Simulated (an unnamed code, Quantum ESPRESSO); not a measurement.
# LiC (Immm): modes at Γ and the response to a field

Aim: the zone-centre modes of LiC (Immm).

Calculated with Quantum ESPRESSO 7.5; DFT LDA, scalar-relativistic, plane waves, GBRV ultrasoft pseudopotentials.

### 1. Starting point

The structure is orthorhombic, space group Immm (No. 71). The conventional cell has a = 3.652 Å, b = 4.831 Å, c = 5.434 Å, α = 90.00°, β = 90.00°, γ = 90.00°. Nearest to Li lie 6 C at 2.21 to 2.40 Å. C has 1 C at 1.23 Å and 6 Li at 2.21 to 2.40 Å nearest. Farther neighbours are not listed.

### 2. A probe with smearing

Before anything dear is run, a loose run with smearing shows whether this is a metal and how far the cell is from rest.

probe.in reads:

```
 &control
    calculation='scf',
    prefix='x',
    outdir='./tmp',
    pseudo_dir='./pseudo',
    tprnfor=.true.,
    tstress=.true.,
    verbosity='high',
 /
 &system
    ibrav=0,
    nat=4,
    ntyp=2,
    ecutwfc=45.0,
    ecutrho=270.0,
    occupations='smearing',
    smearing='gaussian',
    degauss=0.01,
 /
 &electrons
    conv_thr=1.0d-07,
    mixing_beta=0.7,
    electron_maxstep=100,
 /
ATOMIC_SPECIES
 Li      6.9400  Li.upf
 C      12.0110  C.upf
CELL_PARAMETERS angstrom
    -1.826000000    2.415600000    2.717200000
     1.826000000   -2.415600000    2.717200000
     1.826000000    2.415600000   -2.717200000
ATOMIC_POSITIONS crystal
 Li     0.736000000   0.236000000   0.500000000
 Li     0.264000000   0.764000000   0.500000000
 C      0.126900000   0.000000000   0.126900000
 C      0.873100000   0.000000000   0.873100000
K_POINTS automatic
 6 6 6 0 0 0
```

Started as:

```sh
$ OMP_NUM_THREADS=1 mpirun -n 4 pw.x -nk 4 -in probe.in > probe.out
```

What it wrote:

```text
[banners, grids, parts of the stress and lines that vanish by symmetry left out]
Program PWSCF v.7.5
     Message from routine setup:
     using ibrav=0 with symmetry is DISCOURAGED, use correct ibrav instead
[...]
kinetic-energy cutoff     =      45.0000  Ry
     charge density cutoff     =     270.0000  Ry
     scf convergence threshold =      1.0E-07
[...]
Exchange-correlation= SLA  PZ   NOGX NOGC
                           (   1   1   0   0   0   0   0)
[...]
8 Sym. Ops., with inversion, found
[...]
(     0          1          0      )
                  (     0          0          1      )
[...]
( -0.0000000  1.0000000 -0.0000000 )
                  (  0.0000000 -0.0000000  1.0000000 )
[...]
(     1          0          0      )
                  (    -1         -1         -1      )
[...]
(     0         -1          0      )
[...]
(  0.0000000  1.0000000 -0.0000000 )
                  ( -0.0000000 -0.0000000  1.0000000 )
[...]
number of k points=    46  Gaussian smearing, width (Ry)=  0.0100
[...]
End of self-consistent calculation
[...]
the Fermi energy is     2.4789 ev
!    total energy              =     -51.62263616 Ry
[...]
convergence has been achieved in   7 iterations
[...]
atom    1 type  1   force =    -0.00000000   -0.00000000    0.00094854
     atom    2 type  1   force =    -0.00000000    0.00000000   -0.00094854
     atom    3 type  2   force =     0.00000000    0.09493403    0.00000000
     atom    4 type  2   force =     0.00000000   -0.09493403   -0.00000000
[...]
Total force =     0.134264     Total SCF correction =     0.000088
[...]
total   stress  (Ry/bohr**3)                   (kbar)     P=      -10.17
[...]
XML data file, charge density, pseudopotentials, collected wavefunctions

   JOB DONE.
```

The job ended after 3.8 s (4 MPI ranks of Arm Neoverse V2, shared host; 15 s of CPU time).

This step gave:

- volume per atom: 11.99 Å³
- pressure: -1.017 GPa
- gap on the k-mesh: 3.454 eV

A gap of 3.5 eV opens on this mesh, so the crystal is taken as an insulator; the start stands at -1.0 GPa.

### 3. Relaxation

Frequencies change by per cents with a per cent of volume, so the structure is first brought to rest at this level of theory.

relax.in, as its differences from probe.in of step 2:

```diff
@@ -1,3 +1,3 @@
  &control
-    calculation='scf',
+    calculation='vc-relax',
     prefix='x',
@@ -7,3 +7,5 @@
     tstress=.true.,
-    verbosity='high',
+    forc_conv_thr=2.0d-05,
+    etot_conv_thr=1.0d-07,
+    nstep=40,
  /
@@ -15,10 +17,14 @@
     ecutrho=270.0,
-    occupations='smearing',
-    smearing='gaussian',
-    degauss=0.01,
+    occupations='fixed',
+    nbnd=9,
  /
  &electrons
-    conv_thr=1.0d-07,
+    conv_thr=1.0d-11,
     mixing_beta=0.7,
     electron_maxstep=100,
+ /
+ &ions
+ /
+ &cell
+    press_conv_thr=0.1,
  /
```

Started as:

```sh
$ OMP_NUM_THREADS=1 mpirun -n 4 pw.x -nk 4 -in relax.in > relax.out
```

What it wrote:

```text
[banners, grids, parts of the stress and lines that vanish by symmetry left out]
[banner, memory and clock lines left out]
Program PWSCF v.7.5

[...]
kinetic-energy cutoff     =      45.0000  Ry
     charge density cutoff     =     270.0000  Ry
     scf convergence threshold =      1.0E-11
[...]
energy convergence thresh.=      1.0E-07
     force convergence thresh. =      2.0E-05
     press convergence thresh. =      1.0E-01
     Exchange-correlation= SLA  PZ   NOGX NOGC
                           (   1   1   0   0   0   0   0)
[...]
8 Sym. Ops., with inversion, found
[...]
number of k points=    46
[...]
End of self-consistent calculation
[...]
highest occupied, lowest unoccupied level (ev):     0.5579    4.0122
!    total energy              =     -51.62263618 Ry
[...]
convergence has been achieved in  13 iterations
[...]
atom    1 type  1   force =    -0.00000000    0.00000000    0.00094185
     atom    2 type  1   force =     0.00000000    0.00000000   -0.00094185
     atom    3 type  2   force =    -0.00000000    0.09488597    0.00000000
     atom    4 type  2   force =     0.00000000   -0.09488597   -0.00000000
     Total force =     0.134196     Total SCF correction =     0.000001
[...]
total   stress  (Ry/bohr**3)                   (kbar)     P=      -10.07
[...]
number of bfgs steps    =   0
[...]
CELL_PARAMETERS (angstrom)
[...]
ATOMIC_POSITIONS (crystal)
Li               0.7360917130        0.2360917130        0.5000000000
Li               0.2639082870        0.7639082870        0.5000000000
C                0.1372931720       -0.0000000000        0.1372931720
C                0.8627068280       -0.0000000000        0.8627068280
[...]
New effective cutoffs (rho, wfc):  273.55   45.67
[...]
End of self-consistent calculation
[...]
highest occupied, lowest unoccupied level (ev):     0.7542    3.4831
!    total energy              =     -51.60774024 Ry
[...]
convergence has been achieved in   9 iterations
[...]
atom    1 type  1   force =     0.00000000    0.00000000    0.00325555
     atom    2 type  1   force =    -0.00000000   -0.00000000   -0.00325555
     atom    3 type  2   force =    -0.00000000   -0.20374854    0.00000000
     atom    4 type  2   force =     0.00000000    0.20374854    0.00000000
     Total force =     0.288181     Total SCF correction =     0.000001
[...]
total   stress  (Ry/bohr**3)                   (kbar)     P=     -109.62
[...]
number of bfgs steps    =   1
[...]
CELL_PARAMETERS (angstrom)
[...]
ATOMIC_POSITIONS (crystal)
[...]
New effective cutoffs (rho, wfc):  270.93   45.19
[...]
End of self-consistent calculation
[...]
highest occupied, lowest unoccupied level (ev):     0.5885    3.8575
!    total energy              =     -51.62514225 Ry
[...]
convergence has been achieved in  12 iterations
[...]
atom    1 type  1   force =     0.00000000   -0.00000000    0.00152350
     atom    2 type  1   force =    -0.00000000   -0.00000000   -0.00152350
     atom    3 type  2   force =    -0.00000000   -0.01363910   -0.00000000
     atom    4 type  2   force =     0.00000000    0.01363910    0.00000000
     Total force =     0.019409     Total SCF correction =     0.000000
[...]
total   stress  (Ry/bohr**3)                   (kbar)     P=      -44.76
[...]
Total force =     0.000319     Total SCF correction =     0.000000
[...]
total   stress  (Ry/bohr**3)                   (kbar)     P=       -0.02
[...]
number of bfgs steps    =   9
[...]
highest occupied, lowest unoccupied level (ev):     1.1849    4.2981
!    total energy              =     -51.62993812 Ry
[...]
convergence has been achieved in   6 iterations
[...]
Total force =     0.000428     Total SCF correction =     0.000000
[...]
total   stress  (Ry/bohr**3)                   (kbar)     P=       -0.06
[...]
number of bfgs steps    =  10
[...]
highest occupied, lowest unoccupied level (ev):     1.1851    4.2987
!    total energy              =     -51.62993818 Ry
[...]
convergence has been achieved in   5 iterations
[...]
Total force =     0.000386     Total SCF correction =     0.000000
[...]
total   stress  (Ry/bohr**3)                   (kbar)     P=       -0.05
[...]
number of bfgs steps    =  11
[...]
New effective cutoffs (rho, wfc):  293.46   49.17
[...]
highest occupied, lowest unoccupied level (ev):     1.1865    4.2996
!    total energy              =     -51.62993828 Ry
[...]
convergence has been achieved in   6 iterations
[...]
Total force =     0.000156     Total SCF correction =     0.000000
[...]
total   stress  (Ry/bohr**3)                   (kbar)     P=       -0.02
[...]
number of bfgs steps    =  12
[...]
CELL_PARAMETERS (angstrom)
[...]
ATOMIC_POSITIONS (crystal)
[...]
New effective cutoffs (rho, wfc):  293.49   49.18
[...]
End of self-consistent calculation
[...]
highest occupied, lowest unoccupied level (ev):     1.1872    4.3000
!    total energy              =     -51.62993829 Ry
[...]
convergence has been achieved in   6 iterations
[...]
atom    1 type  1   force =    -0.00000000    0.00000000   -0.00001052
     atom    2 type  1   force =     0.00000000   -0.00000000    0.00001052
     atom    3 type  2   force =     0.00000000    0.00001136    0.00000000
     atom    4 type  2   force =     0.00000000   -0.00001136    0.00000000
     Total force =     0.000022     Total SCF correction =     0.000000
[...]
total   stress  (Ry/bohr**3)                   (kbar)     P=       -0.00
[...]
bfgs converged in  15 scf cycles and  13 bfgs steps
[...]
End of BFGS Geometry Optimization
     Final enthalpy           =     -51.6299382920 Ry
     File ./tmp/x.bfgs deleted, as requested
[...]
CELL_PARAMETERS (angstrom)
[...]
ATOMIC_POSITIONS (crystal)
[...]
C                0.1319045405        0.0000000000        0.1319045405
C                0.8680954595        0.0000000000        0.8680954595
[...]
Final scf calculation at the relaxed structure.
[...]
kinetic-energy cutoff     =      45.0000  Ry
     charge density cutoff     =     270.0000  Ry
     scf convergence threshold =      1.0E-13
[...]
press convergence thresh. =      1.0E-01
     Exchange-correlation= SLA  PZ   NOGX NOGC
                           (   1   1   0   0   0   0   0)
[...]
8 Sym. Ops., with inversion, found
[...]
number of k points=    46
[...]
End of self-consistent calculation
[...]
highest occupied, lowest unoccupied level (ev):     1.1874    4.3002
!    total energy              =     -51.62977160 Ry
[...]
convergence has been achieved in  15 iterations
[...]
atom    1 type  1   force =     0.00000000    0.00000000   -0.00000872
     atom    2 type  1   force =     0.00000000   -0.00000000    0.00000872
     atom    3 type  2   force =    -0.00000000    0.00003674    0.00000000
     atom    4 type  2   force =     0.00000000   -0.00003674    0.00000000
     Total force =     0.000053     Total SCF correction =     0.000000
[...]
total   stress  (Ry/bohr**3)                   (kbar)     P=       -0.50
[...]
XML data file, charge density, pseudopotentials, collected wavefunctions
```

Run time: 48 s. Hardware: 4 MPI ranks.

Step by step:

| step | energy less that of the first step (eV) | largest force (eV/Å) | pressure (GPa) | volume (Å³) |
| --- | --- | --- | --- | --- |
| 1 | 0.0000 | 2.4396 | -1.01 | 47.94 |
| 2 | 0.2027 | 5.2386 | -10.96 | 47.69 |
| 3 | -0.0341 | 0.3507 | -4.48 | 47.87 |
| 4 | -0.0579 | 0.0707 | -3.35 | 46.86 |
| 5 | -0.0821 | 0.0560 | -2.02 | 45.43 |
| 6 | -0.0973 | 0.0629 | -0.02 | 43.42 |
| 7 | -0.0981 | 0.0519 | 0.13 | 43.20 |
| 8 | -0.0991 | 0.0424 | 0.13 | 43.07 |
| 9 | -0.0993 | 0.0207 | 0.04 | 43.10 |
| 10 | -0.0993 | 0.0062 | 0.01 | 43.15 |
| 11 | -0.0993 | 0.0053 | 0.00 | 43.16 |
| 12 | -0.0993 | 0.0069 | -0.01 | 43.17 |
| 13 | -0.0993 | 0.0069 | -0.01 | 43.18 |
| 14 | -0.0993 | 0.0028 | 0.00 | 43.17 |
| 15 | -0.0993 | 0.0003 | 0.00 | 43.16 |
| 16 | -0.0971 | 0.0009 | -0.05 | 43.16 |

| conventional cell, symmetrised | before | after | change |
| --- | --- | --- | --- |
| a (Å) | 3.652 | 3.505 | -4.0 % |
| b (Å) | 4.831 | 4.741 | -1.9 % |
| c (Å) | 5.434 | 5.196 | -4.4 % |
| volume (Å³/atom) | 11.99 | 10.79 | -10.0 % |

The atoms that moved most (Å, as changes of fractional coordinates times the final cell):

| atom | dx | dy | dz | length |
| --- | --- | --- | --- | --- |
| C3 | 0.000 | 0.024 | 0.000 | 0.024 |
| C4 | 0.000 | -0.024 | 0.000 | 0.024 |
| Li1 | 0.000 | 0.000 | 0.014 | 0.014 |
| Li2 | 0.000 | 0.000 | -0.014 | 0.014 |

The last row of the table of steps is pw.x's closing run on a basis chosen anew for the final cell, so its energy can jump.

This step gave:

* volume per atom: 10.79 Å³
* pressure: -0.05000 GPa
* gap on the k-mesh: 3.113 eV

The volume changes by -10.0 % from the cell with which this run began.

### 4. Ground state

The response is built on this ground state, so it is converged far tighter than an energy would need. With a gap, occupations are fixed, which also allows the response to an electric field.

scf.in reads:

```
 &control
    calculation='scf',
    prefix='x',
    outdir='./tmp',
    pseudo_dir='./pseudo',
    tprnfor=.true.,
    tstress=.true.,
 /
 &system
    ibrav=0,
    nat=4,
    ntyp=2,
    ecutwfc=45.0,
    ecutrho=270.0,
    occupations='fixed',
    nbnd=9,
 /
 &electrons
    conv_thr=1.0d-12,
    mixing_beta=0.7,
    electron_maxstep=100,
 /
ATOMIC_SPECIES
 Li      6.9400  Li.upf
 C      12.0110  C.upf
CELL_PARAMETERS angstrom
    -1.752426813    2.370389298    2.597798060
     1.752426813   -2.370389298    2.597798060
     1.752426813    2.370389298   -2.597798060
ATOMIC_POSITIONS crystal
 Li     0.738640956   0.238640956   0.500000000
 Li     0.261359044   0.761359044   0.500000000
 C      0.131904540   0.000000000   0.131904540
 C      0.868095460   0.000000000   0.868095460
K_POINTS automatic
 8 8 8 0 0 0
```

Started as:

```sh
$ OMP_NUM_THREADS=1 mpirun -n 4 pw.x -nk 4 -in scf.in > scf.out
```

What it wrote:

```text
[banners, grids, parts of the stress and lines that vanish by symmetry left out]
[banner, memory and clock lines left out]
Program PWSCF v.7.5

[...]
kinetic-energy cutoff     =      45.0000  Ry
     charge density cutoff     =     270.0000  Ry
     scf convergence threshold =      1.0E-12
[...]
Exchange-correlation= SLA  PZ   NOGX NOGC
                           (   1   1   0   0   0   0   0)
[...]
8 Sym. Ops., with inversion, found
[...]
number of k points=    95
[...]
End of self-consistent calculation
[...]
highest occupied, lowest unoccupied level (ev):     1.2358    4.3002
!    total energy              =     -51.62977217 Ry
[...]
convergence has been achieved in  16 iterations
[...]
atom    1 type  1   force =     0.00000000   -0.00000000   -0.00001038
     atom    2 type  1   force =    -0.00000000    0.00000000    0.00001038
     atom    3 type  2   force =    -0.00000000    0.00004445   -0.00000000
     atom    4 type  2   force =     0.00000000   -0.00004445   -0.00000000
     Total force =     0.000065     Total SCF correction =     0.000001
[...]
total   stress  (Ry/bohr**3)                   (kbar)     P=       -0.50
[...]
XML data file, charge density, pseudopotentials, collected wavefunctions
```

Run time: 6.4 s. Hardware: 4 MPI ranks; 25 s of CPU time.

Numbers from this step:

* pressure: -0.05033 GPa
* gap on the k-mesh: 3.064 eV

The cell stands at -0.050 GPa, close enough for phonons.

(Continued in part 2 of 3.)

[Host names and launcher messages were left out of these logs when they were recorded.]

[Logs are printed without paths, hosts, clocks, repeated set-up lines and the standing remarks that a program may print on its own settings, such as how far it seeks lower states.]

[Hosts, paths, dates, database ids (printed as entryN), source tags and the programs' standing remarks are cut or masked in the printed files.]
